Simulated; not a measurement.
# Pnnm (COD entry) AlH3, size series (24 atoms): a short ab initio trajectory

Wanted: a short trajectory of Pnnm (COD entry) AlH3, size series (24 atoms) with its pair distributions.

Method: Kohn-Sham DFT, RPBE, PAW (set soft_2), plane waves.

## 1. Set-up

The structure is orthorhombic, space group Pnnm (No. 58). The conventional cell has a = 5.381 Å, b = 7.356 Å, c = 5.775 Å, α = 90.00°, β = 90.00°, γ = 90.00°. Nearest to Al lie 6 H at 1.77 to 1.78 Å. Nearest to Al lie 6 H at 1.66 to 1.79 Å. Nearest to H lie 2 Al at 1.67 Å. Nearest to H lie 2 Al at 1.78 to 1.79 Å. Nearest to H lie 2 Al at 1.68 to 1.71 Å. Nearest to H lie 2 Al at 1.66 to 1.77 Å. Pnnm (COD entry) AlH3 (cell 5.381, 7.356, 5.775, 90, 90, 90), 1 x 1 x 1 conventional cells; ideal positions. Farther neighbours are not listed.

Limits known from the start: The cell is under 6 Å thick along two periodic directions, so every atom has periodic images of itself close by, which move with it and show among its neighbours and in g(r).

## 2. Single point at the start

The forces at the start show how far the geometry lies from a minimum of this functional.

input.yaml reads:

```yaml
crystal:
  lattice:
    - [5.3806, 0.0, 0.0]
    - [0.0, 7.3555, 0.0]
    - [0.0, 0.0, 5.7751]
  atoms:
    - { symbol: Al, position: [0.0, 0.0, 0.5] }
    - { symbol: Al, position: [0.5, 0.5, 0.0] }
    - { symbol: Al, position: [0.78742, 0.08486, 0.0] }
    - { symbol: Al, position: [0.21258, 0.91514, 0.0] }
    - { symbol: Al, position: [0.71258, 0.58486, 0.5] }
    - { symbol: Al, position: [0.28742, 0.41514, 0.5] }
    - { symbol: H, position: [0.0, 0.5, 0.5] }
    - { symbol: H, position: [0.5, 0.0, 0.0] }
    - { symbol: H, position: [0.7622, 0.0777, 0.3088] }
    - { symbol: H, position: [0.2378, 0.9223, 0.3088] }
    - { symbol: H, position: [0.7378, 0.5777, 0.1912] }
    - { symbol: H, position: [0.2622, 0.4223, 0.1912] }
    - { symbol: H, position: [0.2378, 0.9223, 0.6912] }
    - { symbol: H, position: [0.7622, 0.0777, 0.6912] }
    - { symbol: H, position: [0.2622, 0.4223, 0.8088] }
    - { symbol: H, position: [0.7378, 0.5777, 0.8088] }
    - { symbol: H, position: [0.0936, 0.1302, 0.0] }
    - { symbol: H, position: [0.9064, 0.8698, 0.0] }
    - { symbol: H, position: [0.4064, 0.6302, 0.5] }
    - { symbol: H, position: [0.5936, 0.3698, 0.5] }
    - { symbol: H, position: [0.625, 0.2775, 0.0] }
    - { symbol: H, position: [0.375, 0.7225, 0.0] }
    - { symbol: H, position: [0.875, 0.7775, 0.5] }
    - { symbol: H, position: [0.125, 0.2225, 0.5] }
kpoints:
  mp_grid: { grid: [2, 1, 2] }
hamiltonian:
  xc: rpbe
scf:
  occupations: { method: fixed }
output:
  forces: true
```

Command:

```console
$ dft run input.yaml --threads 4 --pin off --max-ram 8192MiB --backend cpu --events-out ev --progress --plain --runs-dir out
```

Numbers of over 12 decimals in the logs are rounded to 6 here.

Output:

```text
Engine: dft, aarch64-unknown-linux-gnu
Pseudopotentials: kind: paw
Pseudopotential: Al, paw, valence charge 3, recommended cutoff 420 eV (normal), Al.paw
Pseudopotential: H, paw, valence charge 1, recommended cutoff 420 eV (normal), H.paw
[... 5 lines on functional and potentials left out ...]
Crystal: 24 atoms, lattice volume = 228.561 Å³
Basis set: ecut = 420 eV, 4455 PW (Γ), exchange–correlation on 72×100×80 points (8 copies of the dense FFT grid, shifted against one another)
Bands: 42, of which v1, the nominal top of the filled ones, is band 18 counted from 1 (17 counted from 0)
Symmetry: 8 space group operations
Space group: Pnnm (ITA 58), of the structure as read, at distance tolerance 6.1e-5 Å
k-points: 4
[... 6 lines on functional and potentials left out ...]
Initial density: superposition of atomic densities (neutral atoms: chi_scale 0, normalization atom), corrected by the library's trained network
Initial wavefunctions: pseudopotential atomic-orbital guess
Functional: x = rpbe, c = pbe(β = 0.066725)
SCF iter   1: F=—  HF=-3528.805465 eV  |F-HF|=—  |Δ(HF+E_count)|=         —  Δρ=6.38e-3  dr2=9.72e-2  ethr=1.77e-3  ⟨swp⟩=4.8  Hψ=633  notcnv=0  defer=86
preconditioner: auto → Resta (q_TF=auto, 2.005 Å⁻¹)  ε∞=2.7  [insulator: Δε(μ)=3.491 eV  Ē_g=11.201 eV  n_scr=28 (ndim 8)  ℏωp=14.7 eV  f_vac=0.000  ε∞_Penn≈2.7]
SCF iter   2: F=—  HF=-3528.782213 eV  |F-HF|=—  |Δ(HF+E_count)|=   2.33e-2  Δρ=2.88e-3  dr2=2.04e-2  ethr=2.70e-4  ⟨swp⟩=1.8  Hψ=206  notcnv=0  defer=86
SCF iter   3: F=—  HF=-3528.779226 eV  |F-HF|=—  |Δ(HF+E_count)|=   2.99e-3  Δρ=4.32e-4  dr2=4.75e-4  ethr=5.67e-5  ⟨swp⟩=2.2  Hψ=162  notcnv=0  defer=24
automatic band count: iteration 3 solves 26 bands in place of 42: the levels show a gap, and the empty bands left out lie too high to hold charge; the band table lists the bands solved (type scf.n_extra_bands for more)
SCF iter   4: F=—  HF=-3528.779841 eV  |F-HF|=—  |Δ(HF+E_count)|=   6.15e-4  Δρ=9.21e-5  dr2=3.07e-5  ethr=1.32e-6  ⟨swp⟩=2.2  Hψ=184  notcnv=0  defer=24
SCF iter   5: F=—  HF=-3528.779807 eV  |F-HF|=—  |Δ(HF+E_count)|=   3.44e-5  Δρ=1.78e-5  dr2=7.68e-7  ethr=8.52e-8  ⟨swp⟩=2.0  Hψ=172  notcnv=0  defer=22
SCF iter   6: F=-3528.779810 eV  HF=-3528.779810 eV  |F-HF|=7.87e-8  |Δ(HF+E_count)|=   2.98e-6  Δρ=3.72e-6  dr2=2.78e-8  ethr=2.78e-10  ⟨swp⟩=5.0  Hψ=392  notcnv=0
SCF 1 converged in 6 iterations: F = -3528.779810 eV  dr2 = 2.78e-8
  greatest PAW one-centre occupation: 0.388 electrons in one spin orbital (limit 2), on the Al atom at site 5 (counted from 0), in its partial waves of l = 0
SCF converged after 6 iterations
Free energy (F): -3528.779810 eV
Harris-Foulkes:  -3528.779810 eV  (|F-HF|=7.87e-8)
Internal energy: -3528.779810 eV  (E = F + TS)
E sigma→0 (E₀):  -3528.779810 eV
Fermi energy:    0.811881 eV
--- Per-component energies (eV) ---
  E_band       = -97.411036
  E_kinetic    = 401.003729
  E_local      = -376.892367  (includes V_loc(G=0)·N_el)
  E_nonlocal   = 82.882786
  E_hartree    = 107.821886
  E_xc         = -406.581958
  E_vxc        = -387.680781  (∫ρ·V_xc dr)
  E_paw        = -2830.074627  (= ΣΔE_a)
  E_vpaw       = -32.344630  (= ΣTr[D̂ρ^β])
  E_aug_tail   = -0.023507  (compensation charges beyond the density's cutoff)
  E_ewald      = -506.812185
  E_core_change = -0.103568  (= ΣΔE_core)
  E_smearing   = -0.000000  (= −TS)
  E_closure    = 0.000000  (closes the sum)
  Σ components = -3528.779810   (vs F -3528.779810, Δ=0.00e0)
--- Forces (eV/Å), atoms counted from 1 ---
  atom   1  Al     0.00000000     0.00000000     0.00000000
  atom   2  Al     0.00000000     0.00000000     0.00000000
  atom   3  Al    -0.60188010    -0.03664058     0.00000000
  atom   4  Al     0.60188010     0.03664058     0.00000000
  atom   5  Al     0.60188010    -0.03664058     0.00000000
  atom   6  Al    -0.60188010     0.03664058     0.00000000
  atom   7  H     -0.00000000     0.00000000     0.00000000
  atom   8  H      0.00000000     0.00000000     0.00000000
  atom   9  H      0.59166357    -0.15052937    -0.30504377
  atom  10  H     -0.59166357     0.15052937    -0.30504377
  atom  11  H     -0.59166357    -0.15052937     0.30504377
  atom  12  H      0.59166357     0.15052937     0.30504377
  atom  13  H     -0.59166357     0.15052937     0.30504377
  atom  14  H      0.59166357    -0.15052937     0.30504377
[...]
atom  23  H     -0.14801083     0.79104507     0.00000000
  atom  24  H      0.14801083    -0.79104507     0.00000000
  max |Σ_I F_I| component: 1.11e-16 eV/Å
```

Wall time 0.97 s (4 threads of Arm Neoverse V2, shared host); peak memory 0.44 GiB.

Numbers from this run:

```yaml
free_energy: -3528.7798 eV
free_energy_per_atom: -147.0325 eV/atom
scf_cycles: 6
r_m_s_force_component: 0.3733 eV/Å
longest_force: 0.8048 eV/Å
fermi_energy: 0.8119 eV
```

The r.m.s. force component of 0.37 eV/Å sets the starting point.

Length of the force by element:

| element | coordination | atoms | mean length of the force (eV/Å) | spread | least | most |
| --- | --- | --- | --- | --- | --- | --- |
| Al | all | 6 | 0.402 | 0.284 | 0 | 0.603 |
| H | all | 18 | 0.649 | 0.235 | 0 | 0.805 |

## 3. Dynamics at 400 K

Without a thermostat the total energy must stay constant, which tests forces and time step. The time step is 0.5 fs, short enough for the stretching of bonds to hydrogen.

input.yaml: that of step 2 with these lines changed.

```diff
@@ -15 +15,8 @@
   forces: true
+md:
+  timestep: 0.5
+  n_steps: 1600
+  ensemble: nve
+  temperature: 400
+  initial_velocities: maxwell_boltzmann
+  seed: 7840
```

Output:

```text
Warning: md: disabling space-group detection — thermal motion breaks the input geometry's symmetry, so no spatial operation reduces the k-mesh or symmetrises the density; time reversal is kept, so that k and −k are solved as one point where they differ and the mesh holds both, and exact exchange and, on two spinor components, a DFT+U term hold to it where the run has them: [...]
[...]
Crystal: 24 atoms, lattice volume = 228.561 Å³
Basis set: ecut = 420 eV, 4455 PW (Γ), exchange–correlation on 72×100×80 points (8 copies of the dense FFT grid, shifted against one another)
Bands: 42, of which v1, the nominal top of the filled ones, is band 18 counted from 1 (17 counted from 0)
Symmetry: 1 space group operations
k-points: 4
[...]
SCF iter   1: F=—  HF=-3528.805465 eV  |F-HF|=—  |Δ(HF+E_count)|=         —  Δρ=6.38e-3  dr2=9.72e-2  ethr=1.77e-3  ⟨swp⟩=4.8  Hψ=633  notcnv=0  defer=86
[...]
SCF iter   7: F=-3528.779810 eV  HF=-3528.779810 eV  |F-HF|=2.81e-9  |Δ(HF+E_count)|=   9.62e-8  Δρ=6.58e-7  dr2=9.98e-10  ethr=6.67e-11  ⟨swp⟩=4.5  Hψ=343  notcnv=0
SCF 1 converged in 7 iterations: F = -3528.779810 eV  dr2 = 9.98e-10
[...]
md step     0: t =     0.00 fs  T =   400.0 K  F+E_penalty+E_count = -3528.77980986 eV  E_kin = 1.189192 eV  conserved = -3527.59061787 eV  (7 SCF iters)
[... from here on, the SCF cycles and remarks between the steps are left out ...]
md step     1: t =     0.50 fs  T =   396.5 K  F+E_penalty+E_count = -3528.76931858 eV  E_kin = 1.178814 eV  conserved = -3527.59050476 eV  (6 SCF iters)
md step     2: t =     1.00 fs  T =   391.7 K  F+E_penalty+E_count = -3528.75480168 eV  E_kin = 1.164463 eV  conserved = -3527.59033879 eV  (6 SCF iters)
md step     3: t =     1.50 fs  T =   386.4 K  F+E_penalty+E_count = -3528.73882032 eV  E_kin = 1.148671 eV  conserved = -3527.59014952 eV  (7 SCF iters)
md step     4: t =     2.00 fs  T =   381.6 K  F+E_penalty+E_count = -3528.72433335 eV  E_kin = 1.134366 eV  conserved = -3527.58996690 eV  (7 SCF iters)
md step     5: t =     2.50 fs  T =   378.2 K  F+E_penalty+E_count = -3528.71424068 eV  E_kin = 1.124423 eV  conserved = -3527.58981726 eV  (4 SCF iters)
md step     6: t =     3.00 fs  T =   377.1 K  F+E_penalty+E_count = -3528.71092841 eV  E_kin = 1.121205 eV  conserved = -3527.58972322 eV  (3 SCF iters)
md step     7: t =     3.50 fs  T =   378.8 K  F+E_penalty+E_count = -3528.71589782 eV  E_kin = 1.126198 eV  conserved = -3527.58969975 eV  (4 SCF iters)
md step     8: t =     4.00 fs  T =   383.4 K  F+E_penalty+E_count = -3528.72953645 eV  E_kin = 1.139786 eV  conserved = -3527.58975046 eV  (3 SCF iters)
md step     9: t =     4.50 fs  T =   390.6 K  F+E_penalty+E_count = -3528.75105386 eV  E_kin = 1.161186 eV  conserved = -3527.58986748 eV  (3 SCF iters)
md step    10: t =     5.00 fs  T =   399.8 K  F+E_penalty+E_count = -3528.77857132 eV  E_kin = 1.188537 eV  conserved = -3527.59003406 eV  (6 SCF iters)
md step    11: t =     5.50 fs  T =   410.1 K  F+E_penalty+E_count = -3528.80932804 eV  E_kin = 1.219093 eV  conserved = -3527.59023547 eV  (3 SCF iters)
md step    12: t =     6.00 fs  T =   420.3 K  F+E_penalty+E_count = -3528.83996213 eV  E_kin = 1.249504 eV  conserved = -3527.59045767 eV  (3 SCF iters)
md step    13: t =     6.50 fs  T =   429.3 K  F+E_penalty+E_count = -3528.86683062 eV  E_kin = 1.276156 eV  conserved = -3527.59067429 eV  (3 SCF iters)
md step    14: t =     7.00 fs  T =   435.7 K  F+E_penalty+E_count = -3528.88633919 eV  E_kin = 1.295475 eV  conserved = -3527.59086428 eV  (3 SCF iters)
md step    15: t =     7.50 fs  T =   438.7 K  F+E_penalty+E_count = -3528.89526390 eV  E_kin = 1.304249 eV  conserved = -3527.59101499 eV  (3 SCF iters)
md step    16: t =     8.00 fs  T =   437.2 K  F+E_penalty+E_count = -3528.89104369 eV  E_kin = 1.299932 eV  conserved = -3527.59111210 eV  (3 SCF iters)
md step    17: t =     8.50 fs  T =   430.8 K  F+E_penalty+E_count = -3528.87202366 eV  E_kin = 1.280880 eV  conserved = -3527.59114408 eV  (3 SCF iters)
md step    18: t =     9.00 fs  T =   419.3 K  F+E_penalty+E_count = -3528.83762956 eV  E_kin = 1.246525 eV  conserved = -3527.59110459 eV  (4 SCF iters)
md step    19: t =     9.50 fs  T =   402.8 K  F+E_penalty+E_count = -3528.78845942 eV  E_kin = 1.197466 eV  conserved = -3527.59099325 eV  (3 SCF iters)
md step    20: t =    10.00 fs  T =   381.9 K  F+E_penalty+E_count = -3528.72628520 eV  E_kin = 1.135469 eV  conserved = -3527.59081585 eV  (7 SCF iters)
md step    21: t =    10.50 fs  T =   357.7 K  F+E_penalty+E_count = -3528.65396569 eV  E_kin = 1.063383 eV  conserved = -3527.59058264 eV  (3 SCF iters)
md step    22: t =    11.00 fs  T =   331.3 K  F+E_penalty+E_count = -3528.57528099 eV  E_kin = 0.984973 eV  conserved = -3527.59030819 eV  (3 SCF iters)
md step    23: t =    11.50 fs  T =   304.3 K  F+E_penalty+E_count = -3528.49469856 eV  E_kin = 0.904688 eV  conserved = -3527.59001023 eV  (3 SCF iters)
[...]
md step  1593: t =   796.50 fs  T =   363.5 K  F+E_penalty+E_count = -3528.67017845 eV  E_kin = 1.080742 eV  conserved = -3527.58943660 eV  (3 SCF iters)
md step  1594: t =   797.00 fs  T =   365.5 K  F+E_penalty+E_count = -3528.67578701 eV  E_kin = 1.086535 eV  conserved = -3527.58925165 eV  (3 SCF iters)
md step  1595: t =   797.50 fs  T =   368.3 K  F+E_penalty+E_count = -3528.68412940 eV  E_kin = 1.095007 eV  conserved = -3527.58912198 eV  (3 SCF iters)
md step  1596: t =   798.00 fs  T =   372.7 K  F+E_penalty+E_count = -3528.69715289 eV  E_kin = 1.108071 eV  conserved = -3527.58908184 eV  (3 SCF iters)
md step  1597: t =   798.50 fs  T =   378.9 K  F+E_penalty+E_count = -3528.71548511 eV  E_kin = 1.126346 eV  conserved = -3527.58913932 eV  (3 SCF iters)
md step  1598: t =   799.00 fs  T =   386.5 K  F+E_penalty+E_count = -3528.73828996 eV  E_kin = 1.149011 eV  conserved = -3527.58927860 eV  (3 SCF iters)
md step  1599: t =   799.50 fs  T =   394.9 K  F+E_penalty+E_count = -3528.76348430 eV  E_kin = 1.174016 eV  conserved = -3527.58946808 eV  (3 SCF iters)
md step  1600: t =   800.00 fs  T =   403.2 K  F+E_penalty+E_count = -3528.78822422 eV  E_kin = 1.198559 eV  conserved = -3527.58966531 eV  (6 SCF iters)
SCF converged after 6 iterations
Free energy (F): -3528.788224 eV
[...]
Internal energy: -3528.788224 eV  (E = F + TS)
E sigma→0 (E₀):  -3528.788224 eV
Fermi energy:    0.875568 eV
[...]
--- Forces (eV/Å), atoms counted from 1 ---
  atom   1  Al    -0.39185273     0.12501073     0.55675100
  atom   2  Al     0.17506598     0.60376050    -0.10026988
  atom   3  Al    -0.30162969     0.38280284    -0.36853650
  atom   4  Al    -0.91007011    -0.47418414     0.34591570
  atom   5  Al     0.42495213     0.45017820     0.03226824
  atom   6  Al     0.62400059     0.37051118     0.65524112
  atom   7  H     -0.16865152     0.31198647    -0.30751704
  atom   8  H      0.27482594     0.11120974    -0.06061330
  atom   9  H      0.04852341    -0.23926555     0.07313147
  atom  10  H     -0.48352046    -0.11853562     0.21315673
  atom  11  H      0.12828429     0.15942401     1.30614566
  atom  12  H      0.05455946     0.15214436    -0.49852611
  atom  13  H     -0.15003701     0.24783359    -1.06499401
  atom  14  H      0.55395790    -0.42074491     0.03338874
[...]
atom  23  H      0.75973924     0.60339797    -0.37599970
  atom  24  H      0.07395355     0.19043194     0.04403352
  max |Σ_I F_I| component: 4.13e-5 eV/Å
--- MD trajectory: 1600 steps, t = 0.0 → 800.0 fs ---
  final state: T = 403.2 K   F+E_penalty+E_count = -3528.78822422 eV   E_kin = 1.198559 eV
  conserved energy: peak-to-peak 3.946e-3 eV (1.644e-4 eV/atom) over 800.0 fs
```

Run time: 7.8 min. Hardware: 4 threads; peak memory 0.46 GiB; 28 min of CPU time.

The program notes that it switched symmetry off.

The trajectory, sampled:

| time (fs) | T (K) | potential (meV/atom) | conserved (meV/atom) |
| --- | --- | --- | --- |
| 0.0 | 400 | 0.0 | 0.00 |
| 53.5 | 372 | 3.4 | 0.00 |
| 106.5 | 321 | 9.8 | 0.02 |
| 160.0 | 338 | 7.7 | 0.01 |
| 213.5 | 334 | 8.2 | 0.03 |
| 266.5 | 346 | 6.7 | 0.04 |
| 320.0 | 383 | 2.2 | 0.02 |
| 373.5 | 343 | 7.1 | 0.01 |
| 426.5 | 307 | 11.6 | 0.03 |
| 480.0 | 318 | 10.2 | 0.07 |
| 533.5 | 331 | 8.6 | 0.03 |
| 586.5 | 468 | -8.5 | 0.00 |
| 640.0 | 381 | 2.3 | 0.03 |
| 693.5 | 329 | 8.9 | 0.03 |
| 746.5 | 348 | 6.5 | 0.05 |
| 800.0 | 403 | -0.4 | 0.04 |

Mean square displacement from the first frame to the last: Al 0.0062 Å², H 0.098 Å².

Positions (Å) and forces (eV/Å) at 800.0 fs:

```xyz
24
Lattice="5.381 0.000 0.000 0.000 7.356 0.000 0.000 0.000 5.775" Properties=species:S:1:pos:R:3:forces:R:3 pbc="T T T"
Al    0.031   -0.031    2.856   -0.392    0.125    0.557
Al    2.622    3.654    0.025    0.175    0.604   -0.100
Al    4.309    0.639   -0.019   -0.302    0.383   -0.368
Al    1.238    6.786   -0.006   -0.910   -0.474    0.346
Al    3.772    4.327    2.883    0.425    0.450    0.032
Al    1.492    2.996    2.908    0.624    0.370    0.655
H    -0.049    3.559    3.191   -0.169    0.312   -0.307
H     2.744    0.004    0.080    0.275    0.111   -0.061
H     4.419    0.800    1.706    0.049   -0.239    0.073
H     1.261    6.851    1.726   -0.483   -0.118    0.213
H     3.815    4.330    0.960    0.128    0.159    1.306
H     1.560    2.926    1.262    0.055    0.152   -0.498
H     0.998    6.575    4.154   -0.150    0.248   -1.065
H     4.198    0.773    3.997    0.554   -0.421    0.033
H     1.512    3.087    4.749   -0.149   -0.280   -0.943
H     3.651    4.493    4.631   -0.122   -0.347   -0.165
H     0.580    1.119   -0.070    0.073   -0.389    0.004
H     4.813    6.327   -0.045    0.455    0.489    0.283
H     2.143    4.691    2.826   -0.621   -0.055   -0.069
H     3.327    2.795    2.807   -0.857   -1.189    0.154
H     3.552    2.246   -0.025    0.353   -0.559    0.027
H     1.595    5.135    0.020    0.157   -0.126    0.225
H     4.193    5.934    2.980    0.760    0.603   -0.376
H     1.080    1.351    3.029    0.074    0.190    0.044
```

The mean square displacement by time lag:

| time lag (fs) | Al (Å²) | H (Å²) |
| --- | --- | --- |
| 0 | 1.1e-5 | 2.3e-4 |
| 17 | 0.00735 | 0.0872 |
| 34 | 0.0156 | 0.0830 |
| 50 | 0.0213 | 0.0750 |
| 67 | 0.0272 | 0.0767 |
| 84 | 0.0300 | 0.0889 |
| 100 | 0.0267 | 0.0917 |
| 117 | 0.0234 | 0.0849 |
| 134 | 0.0212 | 0.0665 |
| 150 | 0.0216 | 0.0852 |
| 166 | 0.0226 | 0.0823 |
| 184 | 0.0222 | 0.0788 |
| 200 | 0.0206 | 0.0724 |
| 216 | 0.0179 | 0.0868 |
| 234 | 0.0134 | 0.0802 |
| 250 | 0.0101 | 0.0565 |
| 266 | 0.0117 | 0.0804 |
| 283 | 0.0147 | 0.0796 |
| 300 | 0.0194 | 0.0743 |
| 316 | 0.0229 | 0.0784 |
| 333 | 0.0250 | 0.0801 |
| 350 | 0.0251 | 0.0884 |
| 366 | 0.0226 | 0.0813 |
| 383 | 0.0196 | 0.0625 |
| 400 | 0.0212 | 0.0947 |

The drift taken off is the plain mean over atoms, not the centre of mass, so with hydrogen in the cell the heavy atoms' values at short lags are too large.

Over the second half of 800 fs the temperature averages 353 K with swings of 43 K r.m.s. The conserved energy stays within 0.16 meV/atom, peak to peak. From first frame to last H has the largest mean square displacement, 0.098 Å² at the end; the farthest move is 0.57 Å. Over this window the atoms only vibrate about their places. The run spans 0.80 ps, too short for its means to be equilibrium values.

(Continued in part 2 of 2.)

[Logs are printed without paths, hosts, clocks, repeated set-up lines and the standing remarks that a program may print on its own settings, such as how far it seeks lower states.]

[Hosts, paths, dates, database ids (printed as entryN), source tags and the programs' standing remarks are cut or masked in the printed files.]
